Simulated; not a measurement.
**Cost against accuracy in the optics of WSeS (model structure)**

Settings are changed, step by step, from a base run on WSeS (model structure). The structure is a model built here, which may or may not match a known phase.

Main program and level: unnamed code; DFT, PBE, plane-wave PAW, default files, scalar-relativistic, independent-particle optical response without local fields.

This is a report of a sequence of runs, with most program output left out.

## (1) The structure

The cell holds 3 atoms: 1 W, 1 Se and 1 S. Its edges and angles: a = 3.273 Å, b = 3.273 Å, c = 30.288 Å, α = 90.0°, β = 90.0°, γ = 60.0°. The S of the upper face replaced by Se in a single layer of WS2. Vacuum lies along c. The height across the vacuum is the one that the program set for its solve, not the one typed.

## (2) Relaxation

Spectra hang on bond lengths, so the cell is first brought to its minimum.

This step: DFT, PBE, plane-wave PAW, default files, scalar-relativistic, relaxation.

input.yaml reads:

```yaml
crystal:
  lattice:
    - [3.27260484, 0.0, 0.0]
    - [1.63630242, 2.83415893, 0.0]
    - [0.0, 0.0, 19.130357]
  atoms:
    - { symbol: W, position: [0.33333333, 0.33333333, 0.4989817] }
    - { symbol: Se, position: [0.0, 0.0, 0.58478563] }
    - { symbol: S, position: [0.0, 0.0, 0.41521437] }
  periodic: [true, true, false]
kpoints:
  mp_grid: { grid: [9, 9, 1] }
scf:
  occupations: { method: fermi_dirac, width: 0.05 }
hamiltonian:
  xc: pbe
  pseudopotentials: { kind: paw }
output:
  forces: true
  stress: true
relax:
  f_tol: 0.02
  max_steps: 50
  cell: {}
```

Launch:

```
$ dft run input.yaml --threads 4 --pin off --max-ram 8192MiB --backend cpu --events-out ev --progress --plain --runs-dir out
```

Elapsed: 7.1 s, on 4 threads of AMD EPYC 7R13 (Zen 3), shared host; peak memory 0.64 GiB.

With the open boundary the program solves in a cell lengthened to 30.3 Å along the normal; volumes below are of that cell.

The steps of the relaxation:

| step | energy less that of the first step (eV) | largest force component (eV/Å) | volume (Å³) |
| --- | --- | --- | --- |
| 1 | 0.0000 | 1.9869 | 280.92 |
| 2 | -0.0439 | 1.2102 | 276.93 |
| 3 | -0.0715 | 0.0499 | 278.03 |
| 4 | -0.0716 | 0.0072 | 277.44 |
| 5* | -0.0715 | 0.0071 | 277.44 |

Relaxation steps marked * repeat the geometry before them on a plane-wave basis chosen anew for their cell, so energy and pressure can jump there.

The run keeps the 6 symmetry operations that it works with, so distortions that break them were not tested.

```csv
cell as run,before,after,change
a (Å),3.273,3.252,-0.6 %
b (Å),3.273,3.252,-0.6 %
```

The atoms that moved most (Å, along periodic axes as changes of fractional coordinates times the final cell, across vacuum about the mean position):

```csv
atom,dx,dy,dz,length
W1,0.000,0.000,-0.046,0.046
Se2,0.000,0.000,0.026,0.026
S3,0.000,0.000,0.020,0.020
```

Final coordinates:

```xyz
3
Lattice="3.2523 0.0000 0.0000 1.6261 2.8165 0.0000 0.0000 0.0000 30.2879" Properties=species:S:1:pos:R:3
W     1.6261    0.9388    9.5002
Se    0.0000    0.0000   11.2130
S     0.0000    0.0000    7.9628
```

The relaxation ends with a largest force component of 0.0071 eV/Å.

## (3) Spectrum

With the density converged, the vertical transitions are summed over the zone.

This step: DFT, PBE, plane-wave PAW, default files, scalar-relativistic, independent-particle optical response without local fields.

input.yaml reads:

```yaml
crystal:
  lattice:
    - [3.2522701324, 0.0, 0.0]
    - [1.6261350662, 2.8165485546, 0.0]
    - [0.0, 0.0, 30.2879174815]
  atoms:
    - { symbol: W, position: [0.3333333333, 0.3333333333, 0.3136624717] }
    - { symbol: Se, position: [0.0, 0.0, 0.3702151274] }
    - { symbol: S, position: [0.0, 0.0, 0.2629043999] }
  periodic: [true, true, false]
kpoints:
  mp_grid: { grid: [9, 9, 1] }
scf:
  occupations: { method: fixed }
hamiltonian:
  xc: pbe
  pseudopotentials: { kind: paw }
output:
  optics:
    e_range: [0, 15]
    de: 0.05
    sigma: 0.1
    nscf_kmesh: { grid: [18, 18, 1] }
    bands: { spectra_wanted_up_to: 15 }
```

Elapsed: 42 s, on 4 threads; peak memory 1.5 GiB.

This step gave:

| Item | Value |
| --- | --- |
| static polarisability along x | 7.147 Å |
| onset (0.5 % absorbance, or the direct gap if higher) | 1.698 eV |
| strongest absorbance peak | 4.019 eV |
| peak absorbance | 20.61 % |
| least direct gap on the mesh | 1.698 eV |
| bands summed | 69 |
| spectra valid up to | 21.86 eV |
| program's estimate of the k-sum error in Im epsilon | 0.11 % |
| electrons in the f-sum | 22.38 |

The absorbance of the free sheet, E ∥ x or y has structure finer than the step of the table below, so its rows give means over 0.5 eV, whole bins alone (the curve runs from 0 to 15 eV). Peaks (eV: height): 3.05: 20.4, 4.00: 20.6, 5.35: 17.9, 6.40: 18.9, 7.05: 18.1, 8.20: 11.2, 10.90: 14.9.

The absorbance of the free sheet, E ∥ x or y by photon energy; means over each step:

photon energy (eV), absorbance of the free sheet, E ∥ x or y (%) and a bar:
```
      1.0        0.0 
      1.5        0.6 #
      2.0        4.2 #######
      2.5       11.8 ###################
      3.0       17.3 ############################
      3.5       14.8 ########################
      4.0       18.5 ##############################
      4.5       16.5 ###########################
      5.0       13.8 ######################
      5.5       16.6 ###########################
      6.0       15.0 ########################
      6.5       16.3 ###########################
      7.0       14.9 ########################
      7.5        8.6 ##############
      8.0       10.5 #################
      8.5        9.1 ###############
      9.0       10.0 ################
      9.5       11.5 ###################
     10.0       12.2 ####################
     10.5       13.2 #####################
     11.0       13.8 ######################
     11.5       11.7 ###################
     12.0       10.5 #################
     12.5       10.8 ##################
     13.0        9.4 ###############
     13.5        7.8 #############
     14.0        7.9 #############
     14.5        7.3 ############
```

## (4) Spin-orbit coupling

Spin-orbit coupling splits p, d and f bands, most on heavy atoms, and doubles the states to solve for.

This step: DFT, PBE, plane-wave PAW, default files, with spin-orbit coupling, independent-particle optical response without local fields.

input.yaml: that of step 3 with these lines changed.

```diff
@@ -16,3 +16,6 @@
   xc: pbe
-  pseudopotentials: { kind: paw }
+  pseudopotentials: { kind: paw_fr }
+magnetization:
+  noncollinear: true
+  spin_orbit: true
 output:
```

Elapsed: 5.4 min, on 4 threads; peak memory 3.1 GiB; 20 min of CPU time.

This step gave:

- static polarisability along x: 7.240 Å
- onset (0.5 % absorbance, or the direct gap if higher): 1.429 eV
- strongest absorbance peak: 3.920 eV
- peak absorbance: 18.95 %
- least direct gap on the mesh: 1.429 eV
- bands summed: 139
- spectra valid up to: 21.88 eV
- program's estimate of the k-sum error in Im epsilon: 0.06 %
- electrons in the f-sum: 22.39

The absorbance of the free sheet has structure finer than the step of the table below, so its rows give means over 0.5 eV, whole bins alone (the curve runs from 0 to 15 eV). Peaks (eV: height): base run 3.05: 20.4, 4.00: 20.6, 5.35: 17.9, 6.40: 18.9, 7.05: 18.1, 8.20: 11.2, 10.90: 14.9; spin-orbit coupling 3.10: 18.0, 3.90: 18.9, 5.40: 17.5, 7.05: 16.7, 8.15: 11.6, 10.80: 14.3.

The runs together. Absorbance of the free sheet against photon energy; means over each step:

```
photon energy (eV)  base run (%)  spin-orbit coupling (%)
               1.0             0                   1.8e-4
               1.5         0.555                     1.26
               2.0          4.24                     3.98
               2.5          11.8                     12.7
               3.0          17.3                     16.5
               3.5          14.8                     14.9
               4.0          18.5                     16.9
               4.5          16.5                     16.2
               5.0          13.8                     14.7
               5.5          16.6                     16.4
               6.0          15.0                     15.2
               6.5          16.3                     16.2
               7.0          14.9                     14.6
               7.5          8.64                     9.32
               8.0          10.5                     10.8
               8.5          9.12                     9.24
               9.0          9.97                     9.80
               9.5          11.5                     11.8
              10.0          12.2                     12.4
              10.5          13.2                     13.1
              11.0          13.8                     13.5
              11.5          11.7                     11.8
              12.0          10.5                     10.4
              12.5          10.8                     10.6
              13.0          9.41                     9.61
              13.5          7.84                     7.81
              14.0          7.86                     7.76
              14.5          7.33                     7.44
```

The static polarisability goes from 7.15 to 7.24 Å, the least direct gap goes from 1.70 to 1.43 eV, the onset goes from 1.70 to 1.43 eV and the strongest peak goes from 4.02 to 3.92 eV, at 7.7 times the base run's time.

## (5) Line width, 0.3 eV

Only the lines' width or shape changes, not the transitions.

This step: DFT, PBE, plane-wave PAW, default files, scalar-relativistic, independent-particle optical response without local fields.

input.yaml: that of step 4 with these lines changed.

```diff
@@ -16,6 +16,3 @@
   xc: pbe
-  pseudopotentials: { kind: paw_fr }
-magnetization:
-  noncollinear: true
-  spin_orbit: true
+  pseudopotentials: { kind: paw }
 output:
@@ -24,3 +21,3 @@
     de: 0.05
-    sigma: 0.1
+    sigma: 0.3
     nscf_kmesh: { grid: [18, 18, 1] }
```

Run time: 39 s. Hardware: 4 threads; peak memory 1.4 GiB; 2.5 min of CPU time.

This step gave:

```
static polarisability along x                         : 7.174 Å
onset (0.5 % absorbance, or the direct gap if higher) : 1.698 eV
strongest absorbance peak                             : 4.115 eV
peak absorbance                                       : 18.38 %
least direct gap on the mesh                          : 1.698 eV
bands summed                                          : 73
spectra valid up to                                   : 22.38 eV
program's estimate of the k-sum error in Im epsilon   : 0.72 %
electrons in the f-sum                                : 22.54
```

The absorbance of the free sheet has structure finer than the step of the table below, so its rows give means over 0.5 eV, whole bins alone (the curve runs from 0 to 15 eV). Peaks (eV: height): base run 3.05: 20.4, 4.00: 20.6, 5.35: 17.9, 6.40: 18.9, 7.05: 18.1, 8.20: 11.2, 10.90: 14.9; line width, 0.3 eV 4.10: 18.4, 5.45: 16.4, 10.85: 14.1.

The runs together. Absorbance of the free sheet against photon energy; means over each step:

```csv
photon energy (eV),base run (%),"line width, 0.3 eV (%)"
0.5,0,0
1.0,0,0.00960
1.5,0.555,0.925
2.0,4.24,4.19
2.5,11.8,11.4
3.0,17.3,17.0
3.5,14.8,15.8
4.0,18.5,17.7
4.5,16.5,16.5
5.0,13.8,14.6
5.5,16.6,16.2
6.0,15.0,15.5
6.5,16.3,15.9
7.0,14.9,14.1
7.5,8.64,9.80
8.0,10.5,10.2
8.5,9.12,9.43
9.0,9.97,9.96
9.5,11.5,11.5
10.0,12.2,12.2
10.5,13.2,13.2
11.0,13.8,13.6
11.5,11.7,11.8
12.0,10.5,10.6
12.5,10.8,10.7
13.0,9.41,9.49
13.5,7.84,7.91
14.0,7.86,7.82
14.5,7.33,7.36
```

The static polarisability goes from 7.15 to 7.17 Å, the least direct gap stays at 1.70 eV, the onset stays at 1.70 eV and the strongest peak goes from 4.02 to 4.11 eV, at about the same cost.

## (6) Another setting tried

In this try the input is made faulty on purpose, to show what that does.

input.yaml: that of step 5 with these lines changed.

```diff
@@ -14,2 +14,3 @@
   occupations: { method: fixed }
+  max_iter: 60
 hamiltonian:
@@ -21,4 +22,5 @@
     de: 0.05
-    sigma: 0.3
+    sigma: 0.1
     nscf_kmesh: { grid: [18, 18, 1] }
     bands: { spectra_wanted_up_to: 15 }
+    nbands: true
```

Run time: 0.03 s. Hardware: 4 threads; peak memory 0.032 GiB.

The run ended with an error.

The program's message: “Error: YAML parse error: error: line 26 column 5: unknown field `nbands`, expected one of e_range, de, sigma, scheme, scissors, drude_damping, nscf_kmesh, kdotp_interpolation, bands, direct_gap_floor, …”

The change that led to it: output.optics.nbands = true.

The cure is to go back to the base run's input.

## (7) Coarser mesh, 6×6×1

The spectrum is a sum over the zone, so the mesh is the first thing to converge.

input.yaml: that of step 6 with these lines changed.

```diff
@@ -14,3 +14,2 @@
   occupations: { method: fixed }
-  max_iter: 60
 hamiltonian:
@@ -23,4 +22,3 @@
     sigma: 0.1
-    nscf_kmesh: { grid: [18, 18, 1] }
+    nscf_kmesh: { grid: [6, 6, 1] }
     bands: { spectra_wanted_up_to: 15 }
-    nbands: true
```

It took 12 s on 4 threads; peak memory 1 GiB.

Read-outs, printed or worked out from the files:

```
static polarisability along x                       : 7.147 Å
strongest absorbance peak                           : 4.020 eV
peak absorbance                                     : 20.58 %
bands summed                                        : 69
spectra valid up to                                 : 21.89 eV
program's estimate of the k-sum error in Im epsilon : 0.21 %
electrons in the f-sum                              : 22.40
```

The absorbance of the free sheet has structure finer than the step of the table below, so its rows give means over 0.5 eV, whole bins alone (the curve runs from 0 to 15 eV). Peaks (eV: height): base run 3.05: 20.4, 4.00: 20.6, 5.35: 17.9, 6.40: 18.9, 7.05: 18.1, 8.20: 11.2, 10.90: 14.9; coarser mesh, 6×6×1 3.05: 20.3, 4.00: 20.5, 5.35: 17.8, 6.40: 18.9, 7.05: 18.1, 8.20: 11.2, 10.90: 14.9.

The runs together. Table of absorbance of the free sheet by photon energy; means over each step:

```
photon energy (eV)  base run (%)  coarser mesh, 6×6×1 (%)
               1.0             0                        0
               1.5         0.555                    0.556
               2.0          4.24                     4.24
               2.5          11.8                     11.8
               3.0          17.3                     17.3
               3.5          14.8                     14.8
               4.0          18.5                     18.4
               4.5          16.5                     16.5
               5.0          13.8                     13.8
               5.5          16.6                     16.6
               6.0          15.0                     15.0
               6.5          16.3                     16.3
               7.0          14.9                     14.9
               7.5          8.64                     8.64
               8.0          10.5                     10.5
               8.5          9.12                     9.13
               9.0          9.97                     9.96
               9.5          11.5                     11.5
              10.0          12.2                     12.2
              10.5          13.2                     13.2
              11.0          13.8                     13.8
              11.5          11.7                     11.7
              12.0          10.5                     10.5
              12.5          10.8                     10.8
              13.0          9.41                     9.41
              13.5          7.84                     7.84
              14.0          7.86                     7.85
              14.5          7.33                     7.33
```

The static polarisability stays at 7.15 Å, the least direct gap stays at 1.70 eV, the onset stays at 1.70 eV and the strongest peak stays at 4.02 eV, in 29 % of the base run's time.

## (8) Functional PBEsol

Another local or semilocal functional on the same cell shows how much of the result is the choice of functional.

This step: DFT, PBEsol, plane-wave PAW, default files, scalar-relativistic, independent-particle optical response without local fields.

input.yaml: that of step 7 with these lines changed.

```diff
@@ -15,3 +15,3 @@
 hamiltonian:
-  xc: pbe
+  xc: pbesol
   pseudopotentials: { kind: paw }
@@ -22,3 +22,3 @@
     sigma: 0.1
-    nscf_kmesh: { grid: [6, 6, 1] }
+    nscf_kmesh: { grid: [18, 18, 1] }
     bands: { spectra_wanted_up_to: 15 }
```

It took 43 s on 4 threads; peak memory 1.5 GiB.

This step gave:

| Quantity | Value |
| --- | --- |
| static polarisability along x | 7.222 Å |
| onset (0.5 % absorbance, or the direct gap if higher) | 1.690 eV |
| strongest absorbance peak | 3.065 eV |
| peak absorbance | 20.54 % |
| least direct gap on the mesh | 1.690 eV |
| spectra valid up to | 21.93 eV |
| program's estimate of the k-sum error in Im epsilon | 0.1 % |

The absorbance of the free sheet has structure finer than the step of the table below, so its rows give means over 0.25 eV, whole bins alone (the curve runs from 0 to 15 eV). Peaks (eV: height): base run 3.050: 20.4, 4.000: 20.6, 5.350: 17.9, 6.400: 18.9, 7.050: 18.1, 8.200: 11.2, 10.900: 14.9; functional PBEsol 3.050: 20.4, 4.000: 20.5, 5.300: 18.3, 6.400: 18.9, 7.000: 18.0, 8.250: 11.5, 10.850: 15.2.

The runs together. The absorbance of the free sheet by photon energy; means over each step:

```csv
photon energy (eV),base run (%),functional PBEsol (%)
1.25,0,0
1.50,0.127,0.152
1.75,3.00,3.10
2.00,4.29,4.27
2.25,4.59,4.60
2.50,12.7,12.8
2.75,16.3,16.1
3.00,18.2,18.2
3.25,16.4,17.1
3.50,15.3,15.7
3.75,14.4,15.2
4.00,19.7,19.8
4.25,17.7,17.6
4.50,17.0,17.1
4.75,13.9,13.9
5.00,13.0,13.3
5.25,16.9,17.4
5.50,16.3,16.2
5.75,15.9,16.0
6.00,15.0,14.8
6.25,15.6,16.0
6.50,17.1,16.9
6.75,14.0,14.1
7.00,16.5,16.5
7.25,10.3,9.94
7.50,8.33,8.65
7.75,9.87,9.90
8.00,10.4,10.7
8.25,10.9,11.3
8.50,8.79,8.92
8.75,8.64,8.68
9.00,9.82,10.1
9.25,11.4,11.5
9.50,11.5,11.7
9.75,11.9,11.9
10.00,12.2,12.0
10.25,12.4,12.7
10.50,13.1,13.4
10.75,14.4,14.8
11.00,14.0,13.6
11.25,12.4,12.0
11.50,11.5,11.2
11.75,11.4,11.0
12.00,10.2,9.98
12.25,10.2,10.2
12.50,11.2,10.8
12.75,10.6,10.7
13.00,9.58,9.22
13.25,8.12,7.84
13.50,8.05,7.75
13.75,7.21,7.12
14.00,7.75,7.66
14.25,8.50,8.25
14.50,7.26,7.01
14.75,6.55,6.36
```

The static polarisability goes from 7.15 to 7.22 Å, the least direct gap goes from 1.70 to 1.69 eV, the onset goes from 1.70 to 1.69 eV and the strongest peak goes from 4.02 to 3.07 eV, at about the same cost.

## (9) Cost and result

Missteps, static runs and runs along another axis are left out of this table.

Times are for 4 threads of AMD EPYC 7R13 (Zen 3), shared host. The series side by side:

| no. | run | strongest absorbance peak (eV) | onset (0.5 % absorbance, or the direct gap if higher) (eV) | static polarisability along x (Å) | time | memory (GiB) |
| --- | --- | --- | --- | --- | --- | --- |
| 1 | spectrum | 4.019 | 1.698 | 7.147 | 42 s | 1.5 |
| 2 | spin-orbit coupling | 3.920 | 1.429 | 7.240 | 5.4 min | 3.1 |
| 3 | line width, 0.3 eV | 4.115 | 1.698 | 7.174 | 39 s | 1.4 |
| 4 | coarser mesh, 6×6×1 | 4.020 | 1.698 | 7.147 | 12 s | 1.0 |
| 5 | functional PBEsol | 3.065 | 1.690 | 7.222 | 43 s | 1.5 |

## (10) What came out

| Item | Value |
| --- | --- |
| static polarisability along x | 7.15 Å |
| onset (0.5 % absorbance, or the direct gap if higher) | 1.70 eV |
| strongest absorbance peak | 4.02 eV |
| peak absorbance | 20.6 % |

The static polarisability, missteps apart, moves most in “spin-orbit coupling” (+1 %) and “functional PBEsol” (+1 %). It changes by under 1 % in “line width, 0.3 eV” and “coarser mesh, 6×6×1”. Lines 0.1 eV wide carry a tail of absorption under the direct gap, past the threshold already at 1.61 eV. Excitons and phonon-assisted transitions are missing, and so are local fields; PBE gaps are as a rule too small, which pulls the onset down and the polarisability up. In the base run ε includes the program's bounded estimate of what the bands above those summed add. Spin-orbit coupling is left out of the base run although heavy atoms are present. In the base run the cell is 30.3 Å high, and the in-plane polarisability is (ε − 1) times that height over 4π; a run in another cell uses its own height.

[Logs are printed without paths, hosts, clocks, repeated set-up lines and the standing remarks that a program may print on its own settings, such as how far it seeks lower states.]

[Hosts, paths, dates, database ids (printed as entryN), source tags and the programs' standing remarks are cut or masked in the printed files.]
